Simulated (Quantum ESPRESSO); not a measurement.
# ZnGaAsSe: band edges against volume

How do the gap and the masses of ZnGaAsSe follow its volume? The cell was relaxed beforehand at this level; its volume lies 4.9 % under that of the starting entry.

Calculated with Quantum ESPRESSO 7.5; DFT PBEsol, scalar-relativistic, plane waves, GBRV ultrasoft pseudopotentials.

This is a report of a sequence of runs, with most program output left out.

## 1. Set-up

Symmetry: R3m, No. 160, trigonal system. Conventional cell: a = 3.988 Å, b = 3.988 Å, c = 19.615 Å, α = 90.00°, β = 90.00°, γ = 120.00°. Nearest to Zn lie 1 As at 2.42 Å and 3 Se at 2.46 Å. Nearest to Ga lie 3 As at 2.43 Å and 1 Se at 2.47 Å. Nearest to As lie 1 Zn at 2.42 Å and 3 Ga at 2.43 Å. Nearest to Se lie 3 Zn at 2.46 Å and 1 Ga at 2.47 Å. Farther neighbours and most contacts between anions are not listed.

## 2. Ground state

The ground state of the cell from which the strained cells are made.

scf.in reads:

```
 &control
    calculation='scf',
    prefix='x',
    outdir='./tmp',
    pseudo_dir='./pseudo',
    tprnfor=.true.,
    tstress=.true.,
 /
 &system
    ibrav=0,
    nat=4,
    ntyp=4,
    ecutwfc=45.0,
    ecutrho=270.0,
    occupations='fixed',
    nbnd=27,
 /
 &electrons
    conv_thr=1.0d-12,
    mixing_beta=0.7,
    electron_maxstep=100,
 /
ATOMIC_SPECIES
 Zn     65.3800  Zn.upf
 Ga     69.7230  Ga.upf
 As     74.9216  As.upf
 Se     78.9710  Se.upf
CELL_PARAMETERS angstrom
     1.993795747    1.151118675    6.538405217
    -1.993795747    1.151118675    6.538405217
     0.000000000   -2.302236858    6.538405304
ATOMIC_POSITIONS crystal
 Zn     0.998147583   0.998147583   0.998147583
 Ga     0.501438583   0.501438583   0.501438583
 As     0.874745409   0.874745409   0.874745409
 Se     0.375667425   0.375667425   0.375667425
K_POINTS automatic
 9 9 9 0 0 0
```

Command:

```console
$ OMP_NUM_THREADS=1 mpirun -n 8 pw.x -nk 8 -in scf.in > scf.out
```

Elapsed: 46 s, on 8 MPI ranks of AMD EPYC 9R14 (Zen 4), shared host; peak memory 0.16 GiB.

Numbers from this step:

```yaml
free_energy: -13056.8168 eV
energy_per_atom: -3264.2042 eV
volume_per_atom: 22.51 Å³
pressure: -0.01267 GPa
gap_on_the_ground_state_mesh: 0.7401 eV
```

At this level the gap is 0.74 eV on the k-mesh of the self-consistent run, which can miss the band edges.

## 3. Cell, V/V0 = 1

The geometry is relaxed under the constraints or the target pressure that the input names.

The unstrained member of the series.

relax.in, as its differences from scf.in of step 2:

```diff
@@ -1,3 +1,3 @@
  &control
-    calculation='scf',
+    calculation='vc-relax',
     prefix='x',
@@ -7,2 +7,5 @@
     tstress=.true.,
+    forc_conv_thr=1.5d-04,
+    etot_conv_thr=1.0d-06,
+    nstep=40,
  /
@@ -14,9 +17,16 @@
     ecutrho=270.0,
-    occupations='fixed',
-    nbnd=27,
+    occupations='smearing',
+    smearing='gaussian',
+    degauss=0.001,
  /
  &electrons
-    conv_thr=1.0d-12,
+    conv_thr=1.0d-10,
     mixing_beta=0.7,
     electron_maxstep=100,
+ /
+ &ions
+ /
+ &cell
+    press_conv_thr=0.1,
+    cell_dofree='shape',
  /
```

Command:

```console
$ OMP_NUM_THREADS=1 mpirun -n 8 pw.x -nk 8 -in relax.in > relax.out
```

Run time: 99 s. Hardware: 8 MPI ranks; peak memory 0.17 GiB.

Little changed from the start: no atom moved by 0.005 Å and no cell edge by 0.1 %.

The pressure is -0.01 GPa.

## 4. Band edges, V/V0 = 1

Central differences along 13 directions give the curvature at each extremum. Two step lengths are used, which the caption names.

bands.in reads:

```
 &control
  verbosity = 'high'
    calculation='bands',
    prefix='x',
    outdir='./tmp',
    pseudo_dir='./pseudo',
 /
 &system
  nbnd = 35
    ibrav=0,
    nat=4,
    ntyp=4,
    ecutwfc=45.0,
    ecutrho=270.0,
    occupations='smearing',
    smearing='gaussian',
    degauss=0.001,
 /
 &electrons
  diago_full_acc = .true.
  diago_thr_init = 1.0d-9
    conv_thr=1.0d-10,
    mixing_beta=0.7,
    electron_maxstep=100,
 /
  ATOMIC_SPECIES
 Zn     65.3800  Zn.upf
 Ga     69.7230  Ga.upf
 As     74.9216  As.upf
 Se     78.9710  Se.upf
CELL_PARAMETERS angstrom
     1.993795747    1.151118675    6.538405217
    -1.993795747    1.151118675    6.538405217
     0.000000000   -2.302236858    6.538405304
ATOMIC_POSITIONS crystal
 Zn     0.998147583   0.998147583   0.998147583
 Ga     0.501438583   0.501438583   0.501438583
 As     0.874745409   0.874745409   0.874745409
 Se     0.375667425   0.375667425   0.375667425
K_POINTS crystal
 159
   0.000000000  0.000000000  0.000000000 1
   0.002538580 -0.002538580  0.000000000 1
   0.001465650  0.001465650 -0.002931299 1
   0.008324956  0.008324956  0.008324956 1
   0.002831418 -0.000758676 -0.002072741 1
   0.000758676 -0.002831418  0.002072741 1
   0.007681680  0.004091586  0.005886633 1
  -0.004091586 -0.007681680 -0.005886633 1
      [... 151 more points cut here ...]
```

Command:

```console
$ OMP_NUM_THREADS=1 mpirun -n 8 pw.x -nk 8 -in bands.in > bands.out
```

Run time: 40 s. Hardware: 8 MPI ranks; peak memory 0.12 GiB.

Principal masses from central differences at 0.008 and 0.03 1/Å; none where several bands meet, where no mass tensor could be fitted or where the gap at the point is too small for a parabola; 0.04 and 0.08 1/Å away from Γ, extrapolated to zero step, since the plane-wave count jumps with k. Band extrema:

```
      band  point  k1    k2   k3  valleys in the zone  degeneracy  E - E_VBM (eV)  direct gap there (eV)  m1 (m_e)  m2 (m_e)  m3 (m_e)  DOS mass of one valley (m_e)  conductivity mass (m_e)  non-parabolicity (1/eV)
conduction      Γ   0     0    0                    1           1          0.7401                 0.7401    0.0473    0.0473    0.0609                        0.0515                   0.0511                      1.3
conduction      F   0  -0.5  0.5                    3           1           1.337                  2.269     0.149     0.163     0.686                         0.255                    0.209                        -
   valence      Γ   0     0    0                    1           2               0                 0.7401         -         -         -                             -                        -                        -
```

The gap is 0.740 eV.

## 5. Cell, V/V0 = 0.98

The volume is imposed; shape and ions relax where symmetry leaves them free.

The cell differs from the one that the last finished run ended in (a 6.932 → 6.885 Å, b 6.932 → 6.885 Å, c 6.932 → 6.885 Å).

Edit relax.in of step 3 so:

```diff
@@ -38,5 +38,5 @@
 CELL_PARAMETERS angstrom
-     1.993795747    1.151118675    6.538405217
-    -1.993795747    1.151118675    6.538405217
-     0.000000000   -2.302236858    6.538405304
+     1.980414164    1.143392813    6.494521981
+    -1.980414164    1.143392813    6.494521981
+     0.000000000   -2.286785138    6.494522067
 ATOMIC_POSITIONS crystal
```

Command:

```console
$ OMP_NUM_THREADS=1 mpirun -n 8 pw.x -nk 8 -in relax.in > relax.out
```

Run time: 2.3 min. Hardware: 8 MPI ranks; peak memory 0.17 GiB.

Little changed from the start: no atom moved by 0.005 Å and no cell edge by 0.1 %.

The pressure is 1.42 GPa.

## 6. Band edges, V/V0 = 0.98

bands.in reads:

```
 &control
  verbosity = 'high'
    calculation='bands',
    prefix='x',
    outdir='./tmp',
    pseudo_dir='./pseudo',
 /
 &system
  nbnd = 35
    ibrav=0,
    nat=4,
    ntyp=4,
    ecutwfc=45.0,
    ecutrho=270.0,
    occupations='smearing',
    smearing='gaussian',
    degauss=0.001,
 /
 &electrons
  diago_full_acc = .true.
  diago_thr_init = 1.0d-9
    conv_thr=1.0d-10,
    mixing_beta=0.7,
    electron_maxstep=100,
 /
  ATOMIC_SPECIES
 Zn     65.3800  Zn.upf
 Ga     69.7230  Ga.upf
 As     74.9216  As.upf
 Se     78.9710  Se.upf
CELL_PARAMETERS angstrom
     1.980354058    1.143358111    6.494916219
    -1.980354058    1.143358111    6.494916219
     0.000000000   -2.286715734    6.494916305
ATOMIC_POSITIONS crystal
 Zn     0.998175267   0.998175267   0.998175267
 Ga     0.501416726   0.501416726   0.501416726
 As     0.874771742   0.874771742   0.874771742
 Se     0.375635265   0.375635265   0.375635265
K_POINTS crystal
 159
   0.000000000  0.000000000  0.000000000 1
   0.002521465 -0.002521465  0.000000000 1
   0.001455769  0.001455769 -0.002911537 1
   0.008269584  0.008269584  0.008269584 1
   0.002812329 -0.000753561 -0.002058767 1
   0.000753561 -0.002812329  0.002058767 1
   0.007630424  0.004064534  0.005847479 1
  -0.004064534 -0.007630424 -0.005847479 1
      [... 151 more points cut here ...]
```

Command:

```console
$ OMP_NUM_THREADS=1 mpirun -n 8 pw.x -nk 8 -in bands.in > bands.out
```

Elapsed: 40 s, on 8 MPI ranks; peak memory 0.16 GiB.

Principal masses from central differences at 0.008 and 0.03 1/Å; none where several bands meet, where no mass tensor could be fitted or where the gap at the point is too small for a parabola; 0.04 and 0.08 1/Å away from Γ, extrapolated to zero step, since the plane-wave count jumps with k. Band extrema:

```
      band  point  k1   k2   k3  valleys in the zone  degeneracy  E - E_VBM (eV)  direct gap there (eV)  m1 (m_e)  m2 (m_e)  m3 (m_e)  DOS mass of one valley (m_e)  conductivity mass (m_e)  non-parabolicity (1/eV)
conduction      Γ   0    0    0                    1           1          0.8595                 0.8595     0.054     0.054    0.0666                        0.0579                   0.0576                      1.2
conduction      F   0  0.5  0.5                    3           1           1.365                  2.329     0.155     0.166     0.631                         0.253                    0.213                        -
   valence      Γ   0    0    0                    1           2               0                 0.8595         -         -         -                             -                        -                        -
```

The gap is 0.860 eV, +119 meV against the first member of the series.

## 7. Cell, V/V0 = 1.02

The cell differs from the one that the last finished run ended in (a 6.886 → 6.978 Å, b 6.886 → 6.978 Å, c 6.886 → 6.978 Å).

Edit relax.in of step 5 so:

```diff
@@ -38,5 +38,5 @@
 CELL_PARAMETERS angstrom
-     1.980414164    1.143392813    6.494521981
-    -1.980414164    1.143392813    6.494521981
-     0.000000000   -2.286785138    6.494522067
+     2.007000077    1.158742200    6.581707176
+    -2.007000077    1.158742200    6.581707176
+     0.000000000   -2.317483904    6.581707263
 ATOMIC_POSITIONS crystal
```

Command:

```console
$ OMP_NUM_THREADS=1 mpirun -n 8 pw.x -nk 8 -in relax.in > relax.out
```

Run time: 2.5 min. Hardware: 8 MPI ranks; peak memory 0.17 GiB; 20 min of CPU time.

Little changed from the start: no atom moved by 0.005 Å and no cell edge by 0.1 %.

The pressure is -1.29 GPa.

## 8. Band edges, V/V0 = 1.02

bands.in reads:

```
 &control
  verbosity = 'high'
    calculation='bands',
    prefix='x',
    outdir='./tmp',
    pseudo_dir='./pseudo',
 /
 &system
  nbnd = 35
    ibrav=0,
    nat=4,
    ntyp=4,
    ecutwfc=45.0,
    ecutrho=270.0,
    occupations='smearing',
    smearing='gaussian',
    degauss=0.001,
 /
 &electrons
  diago_full_acc = .true.
  diago_thr_init = 1.0d-9
    conv_thr=1.0d-10,
    mixing_beta=0.7,
    electron_maxstep=100,
 /
  ATOMIC_SPECIES
 Zn     65.3800  Zn.upf
 Ga     69.7230  Ga.upf
 As     74.9216  As.upf
 Se     78.9710  Se.upf
CELL_PARAMETERS angstrom
     2.007007644    1.158746569    6.581657545
    -2.007007644    1.158746569    6.581657545
     0.000000000   -2.317492642    6.581657632
ATOMIC_POSITIONS crystal
 Zn     0.998119582   0.998119582   0.998119582
 Ga     0.501458463   0.501458463   0.501458463
 As     0.874723560   0.874723560   0.874723560
 Se     0.375697395   0.375697395   0.375697395
K_POINTS crystal
 159
   0.000000000  0.000000000  0.000000000 1
   0.002555401 -0.002555401  0.000000000 1
   0.001475362  0.001475362 -0.002950723 1
   0.008380027  0.008380027  0.008380027 1
   0.002850180 -0.000763703 -0.002086476 1
   0.000763703 -0.002850180  0.002086476 1
   0.007732515  0.004118632  0.005925574 1
  -0.004118632 -0.007732515 -0.005925574 1
      [... 151 more points cut here ...]
```

Command:

```console
$ OMP_NUM_THREADS=1 mpirun -n 8 pw.x -nk 8 -in bands.in > bands.out
```

Elapsed: 39 s, on 8 MPI ranks; peak memory 0.16 GiB; 5.2 min of CPU time.

Principal masses from central differences at 0.008 and 0.03 1/Å; none where several bands meet, where no mass tensor could be fitted or where the gap at the point is too small for a parabola; 0.04 and 0.08 1/Å away from Γ, extrapolated to zero step, since the plane-wave count jumps with k. Band extrema:

```
      band  point  k1   k2   k3  valleys in the zone  degeneracy  E - E_VBM (eV)  direct gap there (eV)  m1 (m_e)  m2 (m_e)  m3 (m_e)  DOS mass of one valley (m_e)  conductivity mass (m_e)  non-parabolicity (1/eV)
conduction      Γ   0    0    0                    1           1          0.6256                 0.6256    0.0409    0.0409     0.055                        0.0452                   0.0447                      1.5
conduction      F   0  0.5  0.5                    3           1           1.308                  2.209     0.144      0.16      0.74                         0.257                    0.206                        -
   valence      Γ   0    0    0                    1           2               0                 0.6256         -         -         -                             -                        -                        -
```

The gap is 0.626 eV, -114 meV against the first member of the series.

## 9. Cell, V/V0 = 0.96

The cell differs from the one that the last finished run ended in (a 6.978 → 6.838 Å, b 6.978 → 6.838 Å, c 6.978 → 6.838 Å).

Edit relax.in of step 7 so:

```diff
@@ -38,5 +38,5 @@
 CELL_PARAMETERS angstrom
-     2.007000077    1.158742200    6.581707176
-    -2.007000077    1.158742200    6.581707176
-     0.000000000   -2.317483904    6.581707263
+     1.966849258    1.135561110    6.450037557
+    -1.966849258    1.135561110    6.450037557
+     0.000000000   -2.271121735    6.450037643
 ATOMIC_POSITIONS crystal
```

Command:

```console
$ OMP_NUM_THREADS=1 mpirun -n 8 pw.x -nk 8 -in relax.in > relax.out
```

It took 2.6 min on 8 MPI ranks; peak memory 0.17 GiB; 21 min of CPU time.

Little changed from the start: no atom moved by 0.005 Å and no cell edge by 0.1 %.

The pressure is 3.02 GPa.

## 10. Band edges, V/V0 = 0.96

bands.in reads:

```
 &control
  verbosity = 'high'
    calculation='bands',
    prefix='x',
    outdir='./tmp',
    pseudo_dir='./pseudo',
 /
 &system
  nbnd = 35
    ibrav=0,
    nat=4,
    ntyp=4,
    ecutwfc=45.0,
    ecutrho=270.0,
    occupations='smearing',
    smearing='gaussian',
    degauss=0.001,
 /
 &electrons
  diago_full_acc = .true.
  diago_thr_init = 1.0d-9
    conv_thr=1.0d-10,
    mixing_beta=0.7,
    electron_maxstep=100,
 /
  ATOMIC_SPECIES
 Zn     65.3800  Zn.upf
 Ga     69.7230  Ga.upf
 As     74.9216  As.upf
 Se     78.9710  Se.upf
CELL_PARAMETERS angstrom
     1.966754691    1.135506512    6.450657844
    -1.966754691    1.135506512    6.450657844
     0.000000000   -2.271012538    6.450657930
ATOMIC_POSITIONS crystal
 Zn     0.998229521   0.998229521   0.998229521
 Ga     0.501374598   0.501374598   0.501374598
 As     0.874816186   0.874816186   0.874816186
 Se     0.375578694   0.375578694   0.375578694
K_POINTS crystal
 159
   0.000000000  0.000000000  0.000000000 1
   0.002504150 -0.002504150  0.000000000 1
   0.001445772  0.001445772 -0.002891543 1
   0.008213233  0.008213233  0.008213233 1
   0.002793016 -0.000748386 -0.002044630 1
   0.000748386 -0.002793016  0.002044630 1
   0.007578334  0.004036931  0.005807633 1
  -0.004036931 -0.007578334 -0.005807633 1
      [... 151 more points cut here ...]
```

Command:

```console
$ OMP_NUM_THREADS=1 mpirun -n 8 pw.x -nk 8 -in bands.in > bands.out
```

Elapsed: 44 s, on 8 MPI ranks; peak memory 0.16 GiB; 5.8 min of CPU time.

Principal masses from central differences at 0.008 and 0.03 1/Å; none where several bands meet, where no mass tensor could be fitted or where the gap at the point is too small for a parabola; 0.04 and 0.08 1/Å away from Γ, extrapolated to zero step, since the plane-wave count jumps with k. Band extrema:

```
      band  point  k1   k2   k3  valleys in the zone  degeneracy  E - E_VBM (eV)  direct gap there (eV)  m1 (m_e)  m2 (m_e)  m3 (m_e)  DOS mass of one valley (m_e)  conductivity mass (m_e)  non-parabolicity (1/eV)
conduction      Γ   0    0    0                    1           1          0.9817                 0.9817    0.0609    0.0609    0.0719                        0.0644                   0.0642                      1.1
conduction      F   0  0.5  0.5                    3           1           1.391                  2.387     0.164     0.171     0.573                         0.252                    0.219                        -
   valence      Γ   0    0    0                    1           2               0                 0.9817         -         -         -                             -                        -                        -
```

The gap is 0.982 eV, +242 meV against the first member of the series.

## 11. Cell, V/V0 = 1.04

The cell differs from the one that the last finished run ended in (a 6.839 → 7.023 Å, b 6.839 → 7.023 Å, c 6.839 → 7.023 Å).

Edit relax.in of step 9 so:

```diff
@@ -38,5 +38,5 @@
 CELL_PARAMETERS angstrom
-     1.966849258    1.135561110    6.450037557
-    -1.966849258    1.135561110    6.450037557
-     0.000000000   -2.271121735    6.450037643
+     2.020032910    1.166266710    6.624446732
+    -2.020032910    1.166266710    6.624446732
+     0.000000000   -2.332532922    6.624446819
 ATOMIC_POSITIONS crystal
```

Command:

```console
$ OMP_NUM_THREADS=1 mpirun -n 8 pw.x -nk 8 -in relax.in > relax.out
```

Run time: 2.9 min. Hardware: 8 MPI ranks; peak memory 0.18 GiB.

The pressure is -2.44 GPa.

## 12. Band edges, V/V0 = 1.04

bands.in reads:

```
 &control
  verbosity = 'high'
    calculation='bands',
    prefix='x',
    outdir='./tmp',
    pseudo_dir='./pseudo',
 /
 &system
  nbnd = 35
    ibrav=0,
    nat=4,
    ntyp=4,
    ecutwfc=45.0,
    ecutrho=270.0,
    occupations='smearing',
    smearing='gaussian',
    degauss=0.001,
 /
 &electrons
  diago_full_acc = .true.
  diago_thr_init = 1.0d-9
    conv_thr=1.0d-10,
    mixing_beta=0.7,
    electron_maxstep=100,
 /
  ATOMIC_SPECIES
 Zn     65.3800  Zn.upf
 Ga     69.7230  Ga.upf
 As     74.9216  As.upf
 Se     78.9710  Se.upf
CELL_PARAMETERS angstrom
     2.020085356    1.166296990    6.624102767
    -2.020085356    1.166296990    6.624102767
     0.000000000   -2.332593481    6.624102854
ATOMIC_POSITIONS crystal
 Zn     0.998069011   0.998069011   0.998069011
 Ga     0.501492546   0.501492546   0.501492546
 As     0.874684816   0.874684816   0.874684816
 Se     0.375752627   0.375752627   0.375752627
K_POINTS crystal
 159
   0.000000000  0.000000000  0.000000000 1
   0.002572053 -0.002572053  0.000000000 1
   0.001484975  0.001484975 -0.002969950 1
   0.008434070  0.008434070  0.008434070 1
   0.002868752 -0.000768680 -0.002100072 1
   0.000768680 -0.002868752  0.002100072 1
   0.007782504  0.004145072  0.005963788 1
  -0.004145072 -0.007782504 -0.005963788 1
      [... 151 more points cut here ...]
```

Command:

```console
$ OMP_NUM_THREADS=1 mpirun -n 8 pw.x -nk 8 -in bands.in > bands.out
```

Elapsed: 39 s, on 8 MPI ranks; peak memory 0.16 GiB.

Principal masses from central differences at 0.008 and 0.03 1/Å; none where several bands meet, where no mass tensor could be fitted or where the gap at the point is too small for a parabola; 0.04 and 0.08 1/Å away from Γ, extrapolated to zero step, since the plane-wave count jumps with k. Band extrema:

```
      band  point  k1   k2   k3  valleys in the zone  degeneracy  E - E_VBM (eV)  direct gap there (eV)  m1 (m_e)  m2 (m_e)  m3 (m_e)  DOS mass of one valley (m_e)  conductivity mass (m_e)  non-parabolicity (1/eV)
conduction      Γ   0    0    0                    1           1          0.5152                 0.5152    0.0346    0.0346     0.049                        0.0388                   0.0383                      1.8
conduction      F   0  0.5  0.5                    3           1           1.276                  2.152     0.141     0.158     0.789                          0.26                    0.204                        -
   valence      Γ   0    0    0                    1           2               0                 0.5152         -         -         -                             -                        -                        -
```

The gap is 0.515 eV, -225 meV against the first member of the series.

## 13. Cell, V/V0 = 0.94

The cell differs from the one that the last finished run ended in (a 7.023 → 6.790 Å, b 7.023 → 6.790 Å, c 7.023 → 6.790 Å).

Edit relax.in of step 11 so:

```diff
@@ -38,5 +38,5 @@
 CELL_PARAMETERS angstrom
-     2.020032910    1.166266710    6.624446732
-    -2.020032910    1.166266710    6.624446732
-     0.000000000   -2.332532922    6.624446819
+     1.953094617    1.127619863    6.404930924
+    -1.953094617    1.127619863    6.404930924
+     0.000000000   -2.255239245    6.404931009
 ATOMIC_POSITIONS crystal
```

Command:

```console
$ OMP_NUM_THREADS=1 mpirun -n 8 pw.x -nk 8 -in relax.in > relax.out
```

Wall time 2.9 min (8 MPI ranks); peak memory 0.17 GiB; 23 min of CPU time.

The pressure is 4.81 GPa.

(Part 1 of 2 ends here.)

[Launcher and loader lines and one remark on files are left out of these logs.]

[Logs are printed without paths, hosts, clocks, repeated set-up lines and the standing remarks that a program may print on its own settings, such as how far it seeks lower states.]

[Hosts, paths, dates, database ids (printed as entryN), source tags and the programs' standing remarks are cut or masked in the printed files.]
